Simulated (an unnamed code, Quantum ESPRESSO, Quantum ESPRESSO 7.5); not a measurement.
## Ca(100), 7 layers: vacuum level and surface dipole

How much energy does it take to lift an electron out of Ca(100), 7 layers, and how far do the settings matter?

Main program and level: Quantum ESPRESSO 7.5; plane-wave DFT, PBE, GBRV ultrasoft pseudopotentials (cross-check by the unnamed code with PAW datasets).

**What experiment says.**

For Ca (polycrystalline sample, no single face), “Anisotropic work function of elemental crystals” (2019, arxiv:1902.07811) quotes earlier work: work function, loosely compared (polycrystalline sample, no single face) 2.87 eV.

### Step 1. Starting point

The cell holds 7 atoms: 7 Ca. Cell: a = 3.946 Å, b = 3.946 Å, c = 32.740 Å, α = 90.0°, β = 90.0°, γ = 90.0°. It derives from Ca. Vacuum lies along c.

### Step 2. Relaxing the ions

BFGS moves the free atoms until their forces fall under forc_conv_thr; those flagged 0 0 0 are held.

Contents of relax.in:

```
&control
  prefix = 'relax'
  outdir = './out'
  pseudo_dir = './pseudo'
  nstep = 40
  forc_conv_thr = 0.001
  calculation = 'relax'
/
&system
  ibrav = 0
  nat = 7
  ntyp = 1
  ecutwfc = 40
  ecutrho = 200
  occupations = 'smearing'
  smearing = 'mv'
  degauss = 0.02
/
&electrons
  conv_thr = 1e-07
  mixing_beta = 0.4
  electron_maxstep = 120
  mixing_mode = 'local-TF'
/
&ions
/
ATOMIC_SPECIES
  Ca  40.0780  ca_pbe_v1.uspp.F.UPF
CELL_PARAMETERS angstrom
  3.94565583902094 0.00000000000000 0.00000000000000
  0.00000000000000 3.94565583902094 0.00000000000000
  0.00000000000000 0.00000000000000 32.74000000000000
ATOMIC_POSITIONS crystal
  Ca  0.000000000000 0.000000000000 0.244349419670
  Ca  0.500000000000 0.500000000000 0.329566279780
  Ca  0.000000000000 0.000000000000 0.414783139890 0 0 0
  Ca  0.500000000000 0.500000000000 0.500000000000 0 0 0
  Ca  0.000000000000 0.000000000000 0.585216860110 0 0 0
  Ca  0.500000000000 0.500000000000 0.670433720220
  Ca  0.000000000000 0.000000000000 0.755650580330
K_POINTS automatic
  8 8 1 0 0 0
```

The run is started by

```console
$ OMP_NUM_THREADS=1 mpirun -n 4 pw.x -nk 4 -in relax.in > relax.out
```

The log of the run:

```text
Program PWSCF v.7.5 starts
[citation notice left out]

     Parallel version (MPI & OpenMP), running on       4 processor cores
     Number of MPI processes:                 4
     Threads/MPI process:                     1

     MPI processes distributed on     1 nodes
[...]
Current dimensions of program PWSCF are:
     Max number of different atomic species (ntypx) = 10
     Max number of k-points (npk) =  40000
     Max angular momentum in pseudopotentials (lmaxx) =  4
     Message from routine setup:
     using ibrav=0 with symmetry is DISCOURAGED, use correct ibrav instead

     K-points division:     npool     =       4
     Subspace diagonalization in iterative solution of the eigenvalue problem:
     a serial algorithm will be used

     G-vector sticks info
     --------------------
     sticks:   dense  smooth     PW     G-vecs:    dense   smooth      PW
     Sum         885     709    213               164307   117397   19261

     Using Slab Decomposition

     bravais-lattice index     =            0
     lattice parameter (alat)  =       7.4562  a.u.
     unit-cell volume          =    3439.6454 (a.u.)^3
     number of atoms/cell      =            7
     number of atomic types    =            1
     number of electrons       =        70.00
     number of Kohn-Sham states=           42
     kinetic-energy cutoff     =      40.0000  Ry
     charge density cutoff     =     200.0000  Ry
     scf convergence threshold =      1.0E-07
     mixing beta               =       0.4000
     number of iterations used =            8  local-TF  mixing
     energy convergence thresh.=      1.0E-04
     force convergence thresh. =      1.0E-03
     Exchange-correlation= SLA  PW   PBE  PBE
                           (   1   4   3   4   0   0   0)
     nstep                     =           40

     celldm(1)=   7.456209  celldm(2)=   0.000000  celldm(3)=   0.000000
     celldm(4)=   0.000000  celldm(5)=   0.000000  celldm(6)=   0.000000

     crystal axes: (cart. coord. in units of alat)
               a(1) = (   1.000000   0.000000   0.000000 )
               a(2) = (   0.000000   1.000000   0.000000 )
               a(3) = (   0.000000   0.000000   8.297733 )

     reciprocal axes: (cart. coord. in units 2 pi/alat)
               b(1) = (  1.000000  0.000000  0.000000 )
               b(2) = (  0.000000  1.000000  0.000000 )
               b(3) = (  0.000000  0.000000  0.120515 )

     PseudoPot. # 1 for Ca read from file:
     ./pseudo/ca_pbe_v1.uspp.F.UPF
     Pseudo is Ultrasoft + core correction, Zval = 10.0
     Generated by new atomic code, or converted to UPF format
     Using radial grid of  845 points,  6 beta functions with:
                l(1) =   0
                l(2) =   0
                l(3) =   1
                l(4) =   1
                l(5) =   2
                l(6) =   2
     Q(r) pseudized with  8 coefficients,  rinner =    1.500   1.500   1.500
                                                       1.500   1.500

     atomic species   valence    mass     pseudopotential
     Ca               10.00    40.07800     Ca( 1.00)

     16 Sym. Ops., with inversion, found

   Cartesian axes

     site n.     atom                  positions (alat units)
         1        Ca     tau(   1) = (   0.0000000   0.0000000   2.0275463  )
         2        Ca     tau(   2) = (   0.5000000   0.5000000   2.7346531  )
         3        Ca     tau(   3) = (   0.0000000   0.0000000   3.4417599  )
         4        Ca     tau(   4) = (   0.5000000   0.5000000   4.1488667  )
         5        Ca     tau(   5) = (   0.0000000   0.0000000   4.8559735  )
         6        Ca     tau(   6) = (   0.5000000   0.5000000   5.5630802  )
         7        Ca     tau(   7) = (   0.0000000   0.0000000   6.2701870  )

     number of k points=    15  Marzari-Vanderbilt smearing, width (Ry)=  0.0200
                       cart. coord. in units 2pi/alat
        k(    1) = (   0.0000000   0.0000000   0.0000000), wk =   0.0312500
        k(    2) = (   0.0000000   0.1250000   0.0000000), wk =   0.1250000
        k(    3) = (   0.0000000   0.2500000   0.0000000), wk =   0.1250000
        k(    4) = (   0.0000000   0.3750000   0.0000000), wk =   0.1250000
        k(    5) = (   0.0000000  -0.5000000   0.0000000), wk =   0.0625000
        k(    6) = (   0.1250000   0.1250000   0.0000000), wk =   0.1250000
        k(    7) = (   0.1250000   0.2500000   0.0000000), wk =   0.2500000
        k(    8) = (   0.1250000   0.3750000   0.0000000), wk =   0.2500000
        k(    9) = (   0.1250000  -0.5000000   0.0000000), wk =   0.1250000
        k(   10) = (   0.2500000   0.2500000   0.0000000), wk =   0.1250000
[...]
k(   15) = (  -0.5000000  -0.5000000   0.0000000), wk =   0.0312500

     Dense  grid:   164307 G-vectors     FFT dimensions: (  36,  36, 288)

     Smooth grid:   117397 G-vectors     FFT dimensions: (  32,  32, 250)

     Estimated max dynamical RAM per process >     299.83 MB

     Estimated total dynamical RAM >       1.05 GB

     Initial potential from superposition of free atoms

     starting charge      69.9618, renormalised to      70.0000

     negative rho (up, down):  2.202E-05 0.000E+00
     Starting wfcs are   70 randomized atomic wfcs

     total cpu time spent up to now is        2.5 secs

     per-process dynamical memory:   146.3 Mb

     Self-consistent Calculation

     iteration #  1     ecut=    40.00 Ry     beta= 0.40
     Davidson diagonalization with overlap
     ethr =  1.00E-02,  avg # of iterations =  3.0

     total cpu time spent up to now is        7.1 secs

     total energy              =    -524.39221217 Ry
     estimated scf accuracy    <       0.89140943 Ry

     iteration #  2     ecut=    40.00 Ry     beta= 0.40
[...]
total energy              =    -524.36331764 Ry
     estimated scf accuracy    <       0.69039872 Ry

     iteration #  3     ecut=    40.00 Ry     beta= 0.40
[...]
total energy              =    -524.40728696 Ry
     estimated scf accuracy    <       0.06188776 Ry

     iteration #  4     ecut=    40.00 Ry     beta= 0.40
[...]
total energy              =    -524.41139626 Ry
     estimated scf accuracy    <       0.02138603 Ry

     iteration #  5     ecut=    40.00 Ry     beta= 0.40
[...]
total energy              =    -524.40737843 Ry
     estimated scf accuracy    <       0.04062154 Ry

[...]
smearing contrib. (-TS)   =      -0.00296514 Ry
     internal energy E=F+TS    =    -524.40586900 Ry

     The total energy is F=E-TS. E is the sum of the following terms:
     one-electron contribution =   -2181.89953303 Ry
     hartree contribution      =    1084.66209484 Ry
     xc contribution           =     -82.29187710 Ry
     ewald contribution        =     655.12344629 Ry

     convergence has been achieved in   6 iterations

     negative rho (up, down):  1.679E-05 0.000E+00

     Forces acting on atoms (cartesian axes, Ry/au):

     atom    1 type  1   force =     0.00000000    0.00000000    0.00475820
     atom    2 type  1   force =     0.00000000    0.00000000   -0.00241997
     atom    3 type  1   force =     0.00000000    0.00000000   -0.00027006
     atom    4 type  1   force =     0.00000000    0.00000000    0.00000000
     atom    5 type  1   force =     0.00000000    0.00000000    0.00027006
     atom    6 type  1   force =     0.00000000    0.00000000    0.00241997
     atom    7 type  1   force =     0.00000000    0.00000000   -0.00475820

     Total force =     0.007549     Total SCF correction =     0.000081
     Energy error            =      6.9E-05 Ry
     Gradient error          =      4.8E-03 Ry/Bohr

     number of scf cycles    =   3
     number of bfgs steps    =   2

     energy             old  =    -524.4087647107 Ry
     energy             new  =    -524.4088341380 Ry

     CASE: energy            _new < energy            _old

     new trust radius        =       0.0083295274 bohr
     new conv_thr            =       0.0000000010 Ry

ATOMIC_POSITIONS (crystal)
Ca               0.0000000000        0.0000000000        0.2446553976
Ca               0.5000000000        0.5000000000        0.3293992800
Ca               0.0000000000        0.0000000000        0.4147831399    0   0   0
Ca               0.5000000000        0.5000000000        0.5000000000    0   0   0
Ca               0.0000000000        0.0000000000        0.5852168601    0   0   0
Ca               0.5000000000        0.5000000000        0.6706007200
Ca               0.0000000000        0.0000000000        0.7553446024

[...]
NEW-OLD atomic charge density approx. for the potential

     negative rho (up, down):  1.684E-05 0.000E+00

     total cpu time spent up to now is      135.6 secs

     per-process dynamical memory:   195.9 Mb

[...]
!    total energy              =    -524.40893166 Ry
[...]
Total force =     0.007056     Total SCF correction =     0.000120
[...]
number of bfgs steps    =   3
[...]
energy             new  =    -524.4089316582 Ry
[...]
new trust radius        =       0.0124942910 bohr
[...]
!    total energy              =    -524.40906417 Ry
[...]
Total force =     0.006362     Total SCF correction =     0.000062
[...]
number of bfgs steps    =   4
[...]
energy             new  =    -524.4090641655 Ry
[...]
new trust radius        =       0.0187414366 bohr
[...]
!    total energy              =    -524.40923402 Ry
[...]
Total force =     0.005331     Total SCF correction =     0.000020
[...]
number of bfgs steps    =   5
[...]
energy             new  =    -524.4092340210 Ry
[...]
new trust radius        =       0.0281121548 bohr
[...]
!    total energy              =    -524.40942675 Ry
[...]
Total force =     0.004000     Total SCF correction =     0.000080
[...]
number of bfgs steps    =   6
[...]
energy             new  =    -524.4094267543 Ry
[...]
new trust radius        =       0.0421682323 bohr
[...]
!    total energy              =    -524.40966749 Ry
[...]
Total force =     0.004013     Total SCF correction =     0.000016
[...]
number of bfgs steps    =  10
[...]
energy             new  =    -524.4096674892 Ry
[...]
new trust radius        =       0.0162509853 bohr
[...]
Self-consistent Calculation

     iteration #  1     ecut=    40.00 Ry     beta= 0.40
     Davidson diagonalization with overlap
     ethr =  1.00E-06,  avg # of iterations =  5.1

     Threshold (ethr) on eigenvalues was too large:
     Diagonalizing with lowered threshold

     Davidson diagonalization with overlap
     ethr =  6.33E-08,  avg # of iterations =  3.8

     negative rho (up, down):  1.452E-05 0.000E+00

     total cpu time spent up to now is      516.6 secs

     total energy              =    -524.40972229 Ry
     estimated scf accuracy    <       0.00006749 Ry

[...]
iteration #  9     ecut=    40.00 Ry     beta= 0.40
[...]
negative rho (up, down):  1.666E-05 0.000E+00

[...]
End of self-consistent calculation

          k = 0.0000 0.0000 0.0000 ( 14797 PWs)   bands (ev):

   -40.7801 -40.7801 -40.2701 -40.2685 -40.2493 -40.1552 -40.1552 -21.8016
   -21.8016 -21.6945 -21.6945 -21.6945 -21.6945 -21.2877 -21.2593 -21.2255
   -21.2255 -21.2155 -21.2155 -21.2047 -21.1899 -21.1899 -21.1379 -21.1365
   -21.1032 -21.1032 -21.1032 -21.1032  -2.0509  -1.8140  -1.4106  -0.8228
    -0.1324   0.5563   1.1396   2.3217   2.3522   2.4314   2.4933   2.6932
     2.9589   3.0363

          k = 0.0000 0.1250 0.0000 ( 14765 PWs)   bands (ev):

   -40.7795 -40.7795 -40.2693 -40.2679 -40.2490 -40.1546 -40.1546 -21.8006
   -21.8006 -21.7041 -21.7041 -21.6937 -21.6937 -21.2845 -21.2620 -21.2323
   -21.2311 -21.2235 -21.2146 -21.2000 -21.1993 -21.1901 -21.1366 -21.1363
   -21.1123 -21.1122 -21.1026 -21.1026  -1.8788  -1.6451  -1.2469  -0.6663
     0.0163   0.6986   1.2791   2.3800   2.3840   2.4586   2.4768   2.6614
     2.9254   2.9915

          k = 0.0000 0.2500 0.0000 ( 14731 PWs)   bands (ev):

   -40.7782 -40.7782 -40.2673 -40.2665 -40.2481 -40.1533 -40.1533 -21.7984
   -21.7984 -21.7270 -21.7270 -21.6917 -21.6917 -21.2796 -21.2732 -21.2539
   -21.2499 -21.2184 -21.2154 -21.2123 -21.2009 -21.1911 -21.1362 -21.1361
   -21.1327 -21.1326 -21.1012 -21.1012  -1.3787  -1.1562  -0.7768  -0.2224
     0.4305   1.0891   1.6576   2.1328   2.2001   2.3920   2.5118   2.6619
     2.6946   3.0095

          k = 0.0000 0.3750 0.0000 ( 14685 PWs)   bands (ev):

   -40.7768 -40.7768 -40.2653 -40.2650 -40.2473 -40.1520 -40.1520 -21.7961
   -21.7961 -21.7498 -21.7498 -21.6898 -21.6898 -21.2916 -21.2881 -21.2726
   -21.2558 -21.2229 -21.2123 -21.2100 -21.2066 -21.1930 -21.1540 -21.1539
   -21.1343 -21.1343 -21.0997 -21.0997  -0.5983  -0.4006  -0.0645   0.4230
     0.9759   1.3863   1.3976   1.7572   1.8365   2.1522   2.1620   2.5122
     2.5923   2.8877

          k = 0.0000-0.5000 0.0000 ( 14668 PWs)   bands (ev):

   -40.7762 -40.7762 -40.2644 -40.2644 -40.2470 -40.1514 -40.1514 -21.7952
   -21.7952 -21.7592 -21.7592 -21.6889 -21.6889 -21.3002 -21.2939 -21.2839
   -21.2520 -21.2249 -21.2098 -21.2091 -21.2091 -21.1944 -21.1624 -21.1613
   -21.1343 -21.1339 -21.0991 -21.0991   0.3711   0.3831   0.5046   0.5443
     0.7146   0.7966   0.9324   1.6862   1.9051   1.9091   2.2192   2.3468
     2.4979   2.7386

          k = 0.1250 0.1250 0.0000 ( 14753 PWs)   bands (ev):

   -40.7790 -40.7790 -40.2685 -40.2673 -40.2486 -40.1541 -40.1541 -21.7997
   -21.7997 -21.7035 -21.7035 -21.7029 -21.7029 -21.2813 -21.2628 -21.2354
   -21.2337 -21.2279 -21.2243 -21.2008 -21.1975 -21.1973 -21.1359 -21.1359
   -21.1118 -21.1116 -21.1116 -21.1116  -1.7089  -1.4780  -1.0847  -0.5109
     0.1635   0.8371   1.4090   2.4332   2.4444   2.4782   2.4970   2.6708
     2.8848   2.9695

[...]
-21.7941 -21.7581 -21.7581 -21.69
[key lines of the parts left out:]
total energy              =    -524.40972169 Ry
the Fermi energy is     1.8403 ev
convergence has been achieved in   8 iterations
```

Elapsed: 15 min, on 4 MPI ranks of Arm Neoverse V2, shared host; peak memory 1.3 GiB; 61 min of CPU time.

Step by step:

```csv
step,energy less that of the first step (eV),largest force (eV/Å)
1,0.0000,0.1298
2,-0.0009,0.1277
3,-0.0018,0.1223
4,-0.0032,0.1164
5,-0.0050,0.1077
6,-0.0073,0.0939
7,-0.0099,0.0727
8,-0.0121,0.0427
9,-0.0125,0.0630
10,-0.0128,0.0679
11,-0.0132,0.0714
12,-0.0139,0.0741
13,-0.0151,0.0755
14,-0.0169,0.0739
15,-0.0194,0.0660
16,-0.0220,0.0446
17,-0.0229,0.0185
```

The atoms that moved most (Å):

```csv
atom,dx,dy,dz,length
Ca7,0.000,0.000,-0.229,0.229
Ca1,0.000,0.000,0.229,0.229
Ca6,0.000,0.000,-0.076,0.076
Ca2,0.000,0.000,0.076,0.076
```

The relaxation lowers the energy by 3 meV an atom. On the free atoms the largest force ends at 0.018 eV/Å.

Numbers from this step:

```
free energy  : -7134.9667 eV
Fermi energy : 1.834 eV
```

(Part 1 of 6 ends here.)

[Logs are printed without paths, hosts, clocks, repeated set-up lines and the standing remarks that a program may print on its own settings, such as how far it seeks lower states.]

[Hosts, paths, dates, database ids (printed as entryN), source tags and the programs' standing remarks are cut or masked in the printed files.]

[Maps of the electrostatic potential energy from the unnamed code leave out the sawtooth potential of an applied field or a dipole correction, so their vacuum need not be flat; planar profiles and work functions include it.]
